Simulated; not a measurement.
# CaMn2As2: which magnetic order is lowest, part 2 of 2

Wanted: the moments of CaMn2As2 and the energy of each order that was tried.

Plane-wave spin-polarised DFT; first run at PBEsol; each input names its own settings.

So far, largest site moment (μB): step 2 (run 1 (ferro ++)) 2.49; step 3 (start 2: antiferro +−) 3.11; step 4 (order 3, typed as antiferro q=(0,1/2,0) +−−+) 3.10; step 5 (start 4: antiferro q=(0,1/2,1/2) +−+−) 2.87; step 6 (start 5: antiferro q=(0,1/2,1/2) +−−+) 3.12.

### Step 7. Order 6, typed as antiferro q=(0,0,1/2) +−−+

Level of this step: PBEsol; plane-wave spin-polarised DFT, collinear, default PAW files, self-consistent single point.

This order needs a doubled cell of 10 atoms.

This run holds the same structure in another cell (b 8.001 → 4.000 Å, c 8.059 → 13.991 Å, α 60.2 → 90.0°, β 104.4 → 90.0°).

input.yaml

```yaml
crystal:
  lattice:
    - [4.0003377127, 0.0, 0.0]
    - [-2.0001688564, 3.4643940829, 0.0]
    - [0.0, 0.0, 13.99107]
  atoms:
    - { symbol: Ca, position: [0.0, 0.0, 0.0] }
    - { symbol: Ca, position: [0.0, 0.0, 0.5] }
    - { symbol: Mn, position: [0.33333333, 0.66666667, 0.3079345], spin: 3.5 }
    - { symbol: Mn, position: [0.33333333, 0.66666667, 0.8079345], spin: -3.5 }
    - { symbol: Mn, position: [0.66666667, 0.33333333, 0.1920655], spin: -3.5 }
    - { symbol: Mn, position: [0.66666667, 0.33333333, 0.6920655], spin: 3.5 }
    - { symbol: As, position: [0.66666667, 0.33333333, 0.3645495] }
    - { symbol: As, position: [0.66666667, 0.33333333, 0.8645495] }
    - { symbol: As, position: [0.33333333, 0.66666667, 0.1354505] }
    - { symbol: As, position: [0.33333333, 0.66666667, 0.6354505] }
magnetization:
  spin_polarized: true
kpoints:
  mp_grid: { grid: [10, 10, 3] }
hamiltonian:
  xc: pbesol
scf:
  occupations: { method: fermi_dirac, width: 0.1 }
  lower_state_search: "off"
checkpoint:
  write: ground.run
  compress: false
  write_wavefunctions: false
  write_every: 100000
```

Launch:

```
$ dft run input.yaml --threads 8 --pin off --max-ram 15360MiB --backend cpu --events-out ev --progress --plain --runs-dir out
```

Numbers of over 12 decimals in the logs are rounded to 6 here.

Log:

```text
[...]
Crystal: 10 atoms, lattice volume = 193.899 Å³
Basis set: ecut = 420 eV, 3815 PW (Γ)
Bands: 93, of which v1, the nominal top of the filled ones, is band 70 counted from 1 (69 counted from 0)
Symmetry: 12 space group operations
[...]
k-points: 36 of 300
[...]
Starting moments: Σ|m| = 14 μB on 4 of 10 sites
[...]
Per-site moments (μB) at R_I (Å): [(-0.00460938, 1.232376), (0.00460938, 1.232376), (3.113773, 0.995460), (-3.113773, 0.995460), (-3.113773, 0.995460), (3.113773, 0.995460), (-0.011762, 0.995460), (0.011762, 0.995460), (0.011762, 0.995460), (-0.011762, 0.995460)]
Free energy (F): -38319.673775 eV
[...]
Internal energy: -38319.496374 eV  (E = F + TS)
E sigma→0 (E₀):  -38319.585074 eV
Entropy (-TS):   -0.177401 eV (-17.740 meV/atom)
Fermi energy:    11.294355 eV
[...]
[key lines of the parts left out:]
SCF converged after 14 iterations
Magnetization: 0.0000 μB (70.0000 up, 70.0000 down)
```

The job ended after 13 s (8 threads of Arm Neoverse N1, shared host; peak memory 1.6 GiB).

The run ends antiferromagnetic, with moments up to 3.11 μB, 67.6 meV an atom below the first run in free energy.

### Step 8. The states side by side

Lowest of the starts tried; no proof of the ground state. Ranking, by row:

```
                 typed order        final state  order kept  energy over the lowest (meV an atom)  energy (meV a magnetic atom)  largest moment (μB)  net moment (μB a cell)  atoms
                antiferro +-  antiferromagnetic         yes                                     0                             0                 3.11                       0      5
  antiferro q=(0,0,1/2) +--+  antiferromagnetic         yes                                 5.974                         14.94                3.114                       0     10
antiferro q=(0,1/2,1/2) +--+  antiferromagnetic         yes                                 28.58                         71.46                3.118                       0     10
  antiferro q=(0,1/2,0) +--+  antiferromagnetic         yes                                 31.98                         79.94                3.104                       0     10
antiferro q=(0,1/2,1/2) +-+-  antiferromagnetic         yes                                 54.98                         137.4                2.869                       0     10
                    ferro ++      ferromagnetic         yes                                 73.55                         183.9                2.487                   5.179      5
```

### Step 9. Check by the couplings

Couplings from a run on the lowest state (constrained moments), the nearest shells, then any above a tenth of the largest J:

```
 pair  distance (Å)  mean J (meV)  range within the shell (meV)
Mn–Mn          2.82         -35.6                             0
Mn–Mn          4.00         -10.2                             0
Mn–Mn          4.90         -1.85                             0
Mn–Mn          5.85        -0.843                             0
Mn–Mn          6.32        -0.690                             0
Mn–Mn          6.93        -0.197                             0
Mn–Mn          7.00       -0.0531                             0
Mn–Mn          7.09         -1.96                             0
```

With E = −Σ J e·e over ordered pairs, summed pair by pair out to 11.66 Å, the orders cost (meV a magnetic atom):

```
                 typed order  self-consistent  from the couplings
                antiferro +-              0.0                 0.0
  antiferro q=(0,0,1/2) +--+             14.9                14.5
antiferro q=(0,1/2,1/2) +--+             71.5                 5.4
  antiferro q=(0,1/2,0) +--+             79.9                 9.3
antiferro q=(0,1/2,1/2) +-+-            137.4                71.8
                    ferro ++            183.9               248.1
```

### Step 10. Results

```json
{"lowest state found": "antiferromagnetic (typed antiferro +−)", "largest site moment in that state": "3.11 μB", "net moment a cell in that state": "0 μB", "next state": "antiferromagnetic, 14.9 meV a magnetic atom higher"}
```

What this shows: Of the runs that finished, the antiferromagnetic state from the start «antiferro +−» lies lowest, with moments up to 3.11 μB, 15 meV a magnetic atom below the next, another antiferromagnetic state. A coupling run on the lowest state with moments reads a negative rotation (-4.1 meV a cell at q = (0.08, 0.17, 0.00) of its cell, a point of a coarse mesh), so another order, collinear or not, may lie lower; for orders in the ranking the self-consistent energies outweigh this reading. The couplings rank the orders otherwise than the self-consistent runs; why was not tested.

**Limits.** The k meshes of the cells are not all equivalent, which blurs small differences. Only free energies at a smearing of 0.1 eV are compared; with states at the Fermi level the differences shift at zero width. Only 6 distinct collinear end states were compared; further patterns, canted and longer-period orders are not in the ranking. The cell is a computed entry of a database, at its computed volume; whether it is the phase that this substance takes at low temperature was not checked, so the results belong to this structure alone. The program's own search for lower states was off in the run that this rests on.

[Logs and program files are shortened in this print: banners, set-up blocks, solver, clock and traceback lines can be left out without a mark of their own.]

[Logs are printed without paths, hosts, clocks, repeated set-up lines and the standing remarks that a program may print on its own settings, such as how far it seeks lower states.]

[Hosts, paths, dates, database ids (printed as entryN), source tags and the programs' standing remarks are cut or masked in the printed files.]

[Where a cell is said to come from a database of computed structures, the database is the Materials Project.]
